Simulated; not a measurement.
**Magnetic state of Mn3ZnN from several starts**

A self-consistent run ends on one state, which hangs on the start. Several orders of Mn3ZnN are therefore started and their energies compared.

Method: PBE; plane-wave spin-polarised DFT, collinear, PAW, self-consistent single point; PAW set soft_1.

### Step 1. The structure

The structure is cubic, space group Pm-3m (No. 221). Conventional cell: a = 3.902 Å, b = 3.902 Å, c = 3.902 Å, α = 90.00°, β = 90.00°, γ = 90.00°. Nearest to Mn lie 2 N at 1.95 Å. Nearest to Zn lie 12 Mn at 2.76 Å. N has 6 Mn at 1.95 Å nearest. Farther neighbours and most contacts between anions are not listed.

Coordinates:

```
Mn Zn N
1.0
     3.90200    0.00000    0.00000
     0.00000    3.90200    0.00000
     0.00000    0.00000    3.90200
Mn Zn N
3 1 1
Direct
  0.00000 0.50000 0.50000
  0.50000 0.00000 0.50000
  0.50000 0.50000 0.00000
  0.00000 0.00000 0.00000
  0.50000 0.50000 0.50000
```

### Step 2. Run 1 (ferro +++)

The density is converged from the given moments; the state reached depends on that start.

All moments start parallel, the simplest order.

The input, input.yaml:

```yaml
crystal:
  lattice:
    - [3.902, 0.0, 0.0]
    - [0.0, 3.902, 0.0]
    - [0.0, 0.0, 3.902]
  atoms:
    - { symbol: Mn, position: [0.0, 0.5, 0.5], spin: 3.5 }
    - { symbol: Mn, position: [0.5, 0.0, 0.5], spin: 3.5 }
    - { symbol: Mn, position: [0.5, 0.5, 0.0], spin: 3.5 }
    - { symbol: Zn, position: [0.0, 0.0, 0.0] }
    - { symbol: "N", position: [0.5, 0.5, 0.5] }
magnetization:
  spin_polarized: true
kpoints:
  mp_grid: { grid: [8, 8, 8] }
hamiltonian:
  xc: pbe
  pseudopotentials: { kind: paw, paw: { folder: soft_1 } }
scf:
  occupations: { method: fermi_dirac, width: 0.05 }
  lower_state_search: "off"
checkpoint:
  write: ground.run
  compress: false
  write_wavefunctions: false
  write_every: 100000
output:
  write_density: true
  write_potential: true
  elf: true
  volumetric_format: npy
```

The run is started by

```console
> dft run input.yaml --threads 4 --pin off --max-ram 8192MiB --backend cpu --events-out ev --progress --plain --runs-dir out
```

Numbers of over 12 decimals in the logs are rounded to 6 here.

Log:

```text
Engine: dft, aarch64-unknown-linux-gnu
Pseudopotentials: kind: paw
Pseudopotential: Mn, paw, valence charge 15, recommended cutoff 420 eV (normal), soft_1/Mn.paw
Pseudopotential: Zn, paw, valence charge 12, recommended cutoff 420 eV (normal), soft_1/Zn.paw
Pseudopotential: N, paw, valence charge 5, recommended cutoff 420 eV (normal), soft_1/N.paw
Functional definition: PBE
  parameter kappa = 0.804
  parameter beta = 0.066725
  exchange = pbe_x(kappa = kappa, mu = beta*pi^2/3)
  correlation = pbe_c(beta = beta)
Crystal: 5 atoms, lattice volume = 59.410 Å³
Basis set: ecut = 420 eV, 1189 PW (Γ)
Bands: 44, of which v1, the nominal top of the filled ones, is band 31 counted from 1 (30 counted from 0)
Symmetry: 48 space group operations
Space group: Pm-3m (ITA 221), of the structure as read, at distance tolerance 3.9e-5 Å
Magnetic group: BNS 221.92 (UNI 1594), of the structure as read, at distance tolerance 3.9e-5 Å
k-points: 35 of 512
Non-local potential: Mn, projectors of the file, l = 0: 3, l = 1: 2, l = 2: 3, l = 3: 1
Non-local potential: Zn, projectors of the file, l = 0: 2, l = 1: 2, l = 2: 3, l = 3: 1
Non-local potential: N, projectors of the file, l = 0: 2, l = 1: 2, l = 2: 1
PAW form: soft (Blöchl's): semilocal exchange-correlation on the pseudo side does not see the compensation charge
PAW one-centre angular grid: Mn, 590 points (default); XC on 64 Gauss nodes
PAW one-centre angular grid: Zn, 590 points (default); XC on 64 Gauss nodes
PAW one-centre angular grid: N, 110 points (default); XC on 64 Gauss nodes
Initial density: superposition of atomic densities (chi_scale 0.1, normalization cell, long waves kept (reshape's long-wave potential 0.02 eV rms))
Starting moments: Σ|m| = 10.5 μB on 3 of 5 sites
Initial wavefunctions: pseudopotential atomic-orbital guess
Functional: x = pbe(κ = 0.804, μ = 0.219515), c = pbe(β = 0.066725)
SCF iter   1: F=—  HF=-15400.997100 eV  |F-HF|=—  |Δ(HF+E_count)|=         —  Δρ=5.88e-2 (↑4.84e-2 ↓5.88e-2)  dr2=5.15e0  dr2_m=1.98e-1  M=8.942 μB ∫|m|=9.427 μB  β_m=0.30  ethr=3.10e-3  ⟨swp⟩=6.4  Hψ=11711  notcnv=0
preconditioner: auto → Kerker (q_TF=auto, 2.748 Å⁻¹)  [metal: Δε(μ)=0.032 eV  Ē_g=8.861 eV  σ=0.050 eV  W_gap=0.15  n_scr=18 (ndim 8)  ℏωp=29.7 eV  f_vac=0.000  D(μ)=3.58/eV (n_scr^D=32)]
spin=Collinear: Kerker preconditioning applied to the charge; magnetization (m = ρ↑ − ρ↓) channel mixes plain (no charge-response kernel on spin).
SCF iter   2: F=—  HF=-15400.378681 eV  |F-HF|=—  |Δ(HF+E_count)|=   6.18e-1  Δρ=2.97e-2 (↑2.06e-2 ↓2.97e-2)  dr2=7.23e-1  dr2_m=1.90e-1  M=8.898 μB ∫|m|=9.418 μB  β_m=0.30  ethr=3.10e-3  ⟨swp⟩=2.5  Hψ=5445  notcnv=0  defer=246
Mixer restart at iter 2: flushing history
spin-set hold released at iteration 2 (the charge has settled, or the pull on large starting moments outlasts its swing): the magnetisation degrees of freedom join the quasi-Newton model from the next iteration; the mixer history was flushed
SCF iter   3: F=—  HF=-15400.340859 eV  |F-HF|=—  |Δ(HF+E_count)|=   3.78e-2  Δρ=2.19e-2 (↑1.66e-2 ↓2.19e-2)  dr2=3.18e-1  dr2_m=1.40e-1  M=8.781 μB ∫|m|=9.328 μB  β_m=0.65  ethr=1.17e-3  ⟨swp⟩=1.9  Hψ=3968  notcnv=0  defer=242
SCF iter   4: F=—  HF=-15400.331935 eV  |F-HF|=—  |Δ(HF+E_count)|=   8.92e-3  Δρ=9.54e-3 (↑4.20e-3 ↓9.54e-3)  dr2=5.04e-2  dr2_m=1.75e-2  M=8.399 μB ∫|m|=9.034 μB  β_m=0.67  ethr=5.13e-4  ⟨swp⟩=2.7  Hψ=4739  notcnv=0  defer=242
SCF iter   5: F=—  HF=-15400.337589 eV  |F-HF|=—  |Δ(HF+E_count)|=   5.65e-3  Δρ=1.16e-2 (↑1.16e-2 ↓2.99e-3)  dr2=4.82e-2  dr2_m=2.35e-2  M=8.180 μB ∫|m|=8.826 μB  β_m=0.84  ethr=8.13e-5  ⟨swp⟩=2.9  Hψ=6348  notcnv=0  defer=246
SCF iter   6: F=—  HF=-15400.345582 eV  |F-HF|=—  |Δ(HF+E_count)|=   7.99e-3  Δρ=6.72e-3 (↑6.72e-3 ↓4.44e-3)  dr2=1.89e-2  dr2_m=1.21e-2  M=7.938 μB ∫|m|=8.592 μB  β_m=0.78  ethr=7.78e-5  ⟨swp⟩=2.0  Hψ=4816  notcnv=0  defer=246
SCF iter   7: F=—  HF=-15400.343631 eV  |F-HF|=—  |Δ(HF+E_count)|=   1.95e-3  Δρ=2.60e-3 (↑1.02e-3 ↓2.60e-3)  dr2=3.26e-3  dr2_m=1.27e-3  M=7.739 μB ∫|m|=8.395 μB  β_m=0.89  ethr=3.04e-5  ⟨swp⟩=2.1  Hψ=5283  notcnv=0  defer=246
SCF iter   8: F=—  HF=-15400.345673 eV  |F-HF|=—  |Δ(HF+E_count)|=   2.04e-3  Δρ=2.14e-3 (↑2.04e-3 ↓2.14e-3)  dr2=2.88e-3  dr2_m=8.14e-4  M=7.666 μB ∫|m|=8.318 μB  β_m=0.77  ethr=5.26e-6  ⟨swp⟩=2.0  Hψ=4841  notcnv=0  defer=246
SCF iter   9: F=—  HF=-15400.344896 eV  |F-HF|=—  |Δ(HF+E_count)|=   7.77e-4  Δρ=1.51e-3 (↑1.51e-3 ↓7.25e-4)  dr2=4.34e-4  dr2_m=6.42e-4  M=7.607 μB ∫|m|=8.260 μB  β_m=0.85  ethr=4.65e-6  ⟨swp⟩=2.0  Hψ=4209  notcnv=0  defer=246
SCF iter  10: F=—  HF=-15400.345446 eV  |F-HF|=—  |Δ(HF+E_count)|=   5.50e-4  Δρ=3.59e-4 (↑3.59e-4 ↓1.61e-4)  dr2=7.13e-5  dr2_m=2.68e-5  M=7.471 μB ∫|m|=8.124 μB  β_m=0.92  ethr=7.00e-7  ⟨swp⟩=2.3  Hψ=5463  notcnv=0  defer=246
SCF iter  11: F=—  HF=-15400.345451 eV  |F-HF|=—  |Δ(HF+E_count)|=   4.80e-6  Δρ=7.87e-5 (↑5.35e-5 ↓7.87e-5)  dr2=1.00e-5  dr2_m=7.45e-7  M=7.435 μB ∫|m|=8.089 μB  β_m=0.96  ethr=1.15e-7  ⟨swp⟩=2.4  Hψ=4955  notcnv=0  defer=246
SCF iter  12: F=—  HF=-15400.345450 eV  |F-HF|=—  |Δ(HF+E_count)|=   3.81e-7  Δρ=1.34e-5 (↑1.34e-5 ↓1.13e-5)  dr2=4.07e-7  dr2_m=1.06e-8  M=7.443 μB ∫|m|=8.097 μB  β_m=0.96  ethr=1.62e-8  ⟨swp⟩=2.0  Hψ=4029  notcnv=0  defer=246
SCF iter  13: F=-15400.345450 eV  HF=-15400.345450 eV  |F-HF|=2.11e-8  |Δ(HF+E_count)|=   3.71e-8  Δρ=6.11e-6 (↑6.11e-6 ↓5.89e-6)  dr2=3.51e-8  dr2_m=3.85e-9  M=7.444 μB ∫|m|=8.098 μB  ethr=1.61e-10  ⟨swp⟩=8.6  Hψ=9514  notcnv=0
SCF 1 converged in 13 iterations: F = -15400.345450 eV  dr2 = 3.51e-8
  greatest PAW one-centre occupation: 1.001 electrons in one spin orbital (limit 2), on the Mn atom at site 1 (counted from 0), in its partial waves of l = 1
SCF converged after 13 iterations
Magnetization: 7.4440 μB (34.7220 up, 27.2780 down)
Absolute magnetization: 8.1086 μB (∫|ρ↑−ρ↓|, with the PAW one-centre terms)
Spin contamination: 0.1498 ħ² per cell (⟨S²⟩ above its minimum at these occupations)
Per-site moments (μB) at R_I (Å): [(2.230568, 0.804788), (2.230568, 0.804788), (2.230568, 0.804788), (-0.096212, 1.138141), (-0.098414, 0.804788)]
Free energy (F): -15400.345450 eV
Harris-Foulkes:  -15400.345450 eV  (|F-HF|=2.11e-8)
Internal energy: -15400.298083 eV  (E = F + TS)
E sigma→0 (E₀):  -15400.321766 eV
Entropy (-TS):   -0.047368 eV (-9.474 meV/atom)
Fermi energy:    15.019720 eV
--- Per-component energies (eV) ---
  E_band       = -591.962456
  E_kinetic    = 1231.304379
  E_local      = -8185.947295  (includes V_loc(G=0)·N_el)
  E_nonlocal   = 2232.495263
  E_hartree    = 3083.678609
  E_xc         = -464.751004
  E_vxc        = -544.428778  (∫ρ·V_xc dr)
  E_paw        = -6009.411510  (= ΣΔE_a)
  E_vpaw       = -1492.744844  (= ΣTr[D̂ρ^β])
  E_aug_tail   = 0.001152  (compensation charges beyond the density's cutoff)
  E_ewald      = -7287.667677
  E_smearing   = -0.047368  (= −TS)
  E_closure    = -0.000000  (closes the sum)
  Σ components = -15400.345450   (vs F -15400.345450, Δ=0.00e0)
--- Band table (eV; the first three rows and the last of 70) ---
  k-point 0 ↑: bands = [... 27 lower, 13.6138, 13.6138, 13.6138, 13.7778, 13.7778, 14.6519, 14.7233, 14.7233, ... 9 higher]
  k-point 1 ↑: bands = [... 27 lower, 13.5689, 13.5689, 13.5828, 13.7770, 13.8393, 14.5811, 14.7153, 14.7153, ... 9 higher]
  k-point 2 ↑: bands = [... 27 lower, 13.5058, 13.5109, 13.5109, 13.6382, 13.7711, 14.3812, 14.7004, 14.7004, ... 9 higher]
  k-point 34 ↓: bands = [... 27 lower, 14.7593, 15.0364, 15.0364, 15.0364, 16.6398, 16.6398, 17.1771, 17.1771, ... 9 higher]
```

Elapsed: 3.5 s, on 4 threads of Arm Neoverse V2, shared host; peak memory 0.44 GiB.

Site moment by atom:

| atom | site moment (μB) |
| --- | --- |
| Mn1 | 2.23 |
| Mn2 | 2.23 |
| Mn3 | 2.23 |
| Zn4 | -0.10 |
| N5 | -0.10 |

The run ends ferromagnetic, with moments up to 2.23 μB.

Spin density in the ac plane at fractional y = 0.500, with atoms of Mn and N within 0.2 Å of it.

Ten even steps from '0' (-0.1 e/Å³) to '9' (4.9 e/Å³), each cell a mean:
```
00000246410000
00000012100000
00000000000000
00000000000000
11000000000001
53100000000014
95100000000026
74100000000014
21000000000002
00000000000000
00000000000000
00000011100000
00000145310000
00000279510000
```
Columns run along a (3.9 Å), rows up along c (3.9 Å). Atoms in or near the plane, at fractional coordinates: Mn at (0.00, 0.50), Mn at (0.50, 0.00), N at (0.50, 0.50).

Valence density in the ac plane at fractional y = 0.500, with atoms of Mn and N within 0.2 Å of it. It is the smooth field of the valence electrons, not physical close to the nuclei.

Ten even steps from '0' (0 e/Å³) to '9' (27 e/Å³), each cell a mean:
```
00000157410000
00000012100000
00000000000000
00000000000000
10000000000001
53000001000014
95100011100027
74100011000015
21000000000001
00000000000000
00000000000000
00000011000000
00000145300000
00000279510000
```
Columns run along a (3.9 Å), rows up along c (3.9 Å). Atoms in or near the plane, at fractional coordinates: Mn at (0.00, 0.50), Mn at (0.50, 0.00), N at (0.50, 0.50).

ELF in the ac plane at fractional y = 0.500, with atoms of Mn and N within 0.2 Å of it. It is the smooth field of the valence electrons, not physical close to the nuclei.

Values, 14 rows by 14 columns, each cell a mean:
```
0.35 0.33 0.26 0.18 0.25 0.48 0.66 0.72 0.63 0.40 0.21 0.19 0.30 0.34
0.29 0.30 0.27 0.20 0.19 0.33 0.45 0.49 0.42 0.28 0.18 0.22 0.29 0.30
0.18 0.20 0.23 0.22 0.17 0.17 0.20 0.21 0.19 0.16 0.18 0.23 0.22 0.19
0.22 0.20 0.17 0.20 0.28 0.36 0.42 0.44 0.41 0.34 0.25 0.18 0.18 0.21
0.44 0.38 0.22 0.18 0.43 0.69 0.75 0.75 0.75 0.63 0.34 0.16 0.28 0.40
0.68 0.59 0.33 0.19 0.54 0.76 0.60 0.45 0.65 0.75 0.41 0.19 0.42 0.63
0.78 0.68 0.37 0.21 0.58 0.73 0.34 0.10 0.45 0.75 0.44 0.21 0.49 0.72
0.72 0.63 0.34 0.20 0.56 0.76 0.52 0.34 0.60 0.75 0.42 0.20 0.45 0.66
0.53 0.46 0.26 0.18 0.47 0.75 0.76 0.73 0.76 0.69 0.36 0.17 0.33 0.48
0.27 0.24 0.17 0.19 0.32 0.47 0.56 0.58 0.54 0.43 0.28 0.17 0.19 0.25
0.17 0.18 0.20 0.22 0.19 0.18 0.20 0.21 0.19 0.18 0.20 0.22 0.20 0.18
0.25 0.27 0.27 0.20 0.17 0.26 0.34 0.37 0.33 0.22 0.17 0.23 0.27 0.26
0.34 0.33 0.27 0.18 0.24 0.46 0.63 0.68 0.59 0.38 0.20 0.20 0.30 0.33
0.36 0.34 0.25 0.17 0.27 0.53 0.72 0.78 0.68 0.44 0.22 0.18 0.29 0.35
```
Columns run along a (3.9 Å), rows up along c (3.9 Å). Atoms in or near the plane, at fractional coordinates: Mn at (0.00, 0.50), Mn at (0.50, 0.00), N at (0.50, 0.50).

### Step 3. Start 2: antiferro q=(0,0,1/2) +−+−+−

Wavevectors q are in fractions of the reciprocal vectors of the first cell as typed.

Opposed moments come next; the k mesh has the same density, so that energies compare.

This order needs a doubled cell of 10 atoms.

input.yaml, the sections that differ from step 2:

```yaml
crystal:
  lattice:
    - [3.902, 0.0, 0.0]
    - [0.0, 3.902, 0.0]
    - [0.0, 0.0, 7.804]
  atoms:
    - { symbol: Mn, position: [0.0, 0.5, 0.25], spin: 3.5 }
    - { symbol: Mn, position: [0.0, 0.5, 0.75], spin: -3.5 }
    - { symbol: Mn, position: [0.5, 0.0, 0.25], spin: 3.5 }
    - { symbol: Mn, position: [0.5, 0.0, 0.75], spin: -3.5 }
    - { symbol: Mn, position: [0.5, 0.5, 0.0], spin: 3.5 }
    - { symbol: Mn, position: [0.5, 0.5, 0.5], spin: -3.5 }
    - { symbol: Zn, position: [0.0, 0.0, 0.0] }
    - { symbol: Zn, position: [0.0, 0.0, 0.5] }
    - { symbol: "N", position: [0.5, 0.5, 0.25] }
    - { symbol: "N", position: [0.5, 0.5, 0.75] }
kpoints:
  mp_grid: { grid: [8, 8, 4] }
# magnetization, hamiltonian, scf, checkpoint: as in step 2
# output: removed
```

Log:

```text
[...]
Crystal: 10 atoms, lattice volume = 118.821 Å³
Basis set: ecut = 420 eV, 2355 PW (Γ)
Bands: 87, of which v1, the nominal top of the filled ones, is band 62 counted from 1 (61 counted from 0)
Symmetry: 8 space group operations
[...]
k-points: 45 of 256 (time reversal used)
[...]
Starting moments: Σ|m| = 21 μB on 6 of 10 sites
Starting magnetic order: antiferromagnet; a translation exchanges its spin sublattices: spin-degenerate at every k-point
[...]
SCF iter   1: F=—  HF=-30801.977796 eV  |F-HF|=—  |Δ(HF+E_count)|=         —  Δρ=5.27e-2 (↑5.27e-2 ↓5.27e-2)  dr2=9.58e0  dr2_m=4.70e-1  M=0.000 μB ∫|m|=18.704 μB  β_m=0.30  ethr=3.10e-3  ⟨swp⟩=5.9  Hψ=14394  notcnv=0  defer=27
[...]
SCF iter  21: F=-30800.907331 eV  HF=-30800.907331 eV  |F-HF|=7.40e-8  |Δ(HF+E_count)|=   3.79e-7  Δρ=4.40e-6 (↑4.40e-6 ↓4.40e-6)  dr2=7.91e-8  dr2_m=1.88e-10  M=0.000 μB ∫|m|=16.816 μB  ethr=2.34e-11  ⟨swp⟩=1.0  Hψ=10274  notcnv=0
SCF 1 converged in 21 iterations: F = -30800.907331 eV  dr2 = 7.91e-8
[...]
SCF converged after 21 iterations
an eigenvalue changed by more than its tolerance at an iteration that met the thresholds in force, so the SCF went on 2 times, its first undamped step at iteration 19: the last check found none over its tolerance
Magnetization: 0.0000 μB (62.0000 up, 62.0000 down)
Absolute magnetization: 16.8230 μB (∫|ρ↑−ρ↓|, with the PAW one-centre terms)
[...]
Per-site moments (μB) at R_I (Å): [(2.453163, 0.804788), (-2.453163, 0.804788), (2.453163, 0.804788), (-2.453163, 0.804788), (2.035525, 0.804788), (-2.035525, 0.804787), (-0.030741, 1.138141), (0.030741, 1.138141), (-0.055944, 0.804788), (0.055944, 0.804787)]
Free energy (F): -30800.907331 eV
[...]
Internal energy: -30800.829011 eV  (E = F + TS)
E sigma→0 (E₀):  -30800.868171 eV
Entropy (-TS):   -0.078320 eV (-7.832 meV/atom)
Fermi energy:    14.999897 eV
[...]
```

Wall time 24 s (4 threads); peak memory 0.83 GiB.

Site moment by atom:

| atom | site moment (μB) |
| --- | --- |
| Mn1 | 2.45 |
| Mn2 | -2.45 |
| Mn3 | 2.45 |
| Mn4 | -2.45 |
| Mn5 | 2.04 |
| Mn6 | -2.04 |
| Zn7 | -0.03 |
| Zn8 | 0.03 |
| N9 | -0.06 |
| N10 | 0.06 |

The run ends antiferromagnetic, with moments up to 2.45 μB, 21.6 meV an atom below the first run in free energy.

### Step 4. Run 3 (antiferro q=(0,0,1/2) +−−++−)

A self-consistent run from these starting moments shows which magnetic state they lead to.

This order needs a doubled cell of 10 atoms.

input.yaml, as its differences from that of step 3:

```diff
@@ -8,4 +8,4 @@
     - { symbol: Mn, position: [0.0, 0.5, 0.75], spin: -3.5 }
-    - { symbol: Mn, position: [0.5, 0.0, 0.25], spin: 3.5 }
-    - { symbol: Mn, position: [0.5, 0.0, 0.75], spin: -3.5 }
+    - { symbol: Mn, position: [0.5, 0.0, 0.25], spin: -3.5 }
+    - { symbol: Mn, position: [0.5, 0.0, 0.75], spin: 3.5 }
     - { symbol: Mn, position: [0.5, 0.5, 0.0], spin: 3.5 }
```

Log:

```text
[...]
Crystal: 10 atoms, lattice volume = 118.821 Å³
Basis set: ecut = 420 eV, 2355 PW (Γ)
Bands: 87, of which v1, the nominal top of the filled ones, is band 62 counted from 1 (61 counted from 0)
Symmetry: 8 space group operations
[...]
k-points: 45 of 256 (time reversal used)
[...]
Starting moments: Σ|m| = 21 μB on 6 of 10 sites
[...]
Free energy (F): -30801.184429 eV
[...]
Internal energy: -30801.128953 eV  (E = F + TS)
E sigma→0 (E₀):  -30801.156691 eV
Entropy (-TS):   -0.055476 eV (-5.548 meV/atom)
Fermi energy:    15.048406 eV
[...]
[key lines of the parts left out:]
SCF converged after 17 iterations
Magnetization: 0.0000 μB (62.0000 up, 62.0000 down)
```

It took 19 s on 4 threads; peak memory 0.83 GiB.

Site moment by atom:

| atom | site moment (μB) |
| --- | --- |
| Mn1 | 2.43 |
| Mn2 | -2.43 |
| Mn3 | -2.43 |
| Mn4 | 2.43 |
| Mn5 | 1.76 |
| Mn6 | -1.76 |
| Zn7 | -0.03 |
| Zn8 | 0.03 |
| N9 | 0.00 |
| N10 | 0.00 |

The run ends antiferromagnetic, with moments up to 2.43 μB, 49.4 meV an atom below the first run in free energy.

[end of part 1 of 2]

[Logs and program files are shortened in this print: banners, set-up blocks, solver, clock and traceback lines can be left out without a mark of their own.]

[Logs are printed without paths, hosts, clocks, repeated set-up lines and the standing remarks that a program may print on its own settings, such as how far it seeks lower states.]

[Hosts, paths, dates, database ids (printed as entryN), source tags and the programs' standing remarks are cut or masked in the printed files.]

[Where a cell is said to come from a database of computed structures, the database is the Materials Project.]
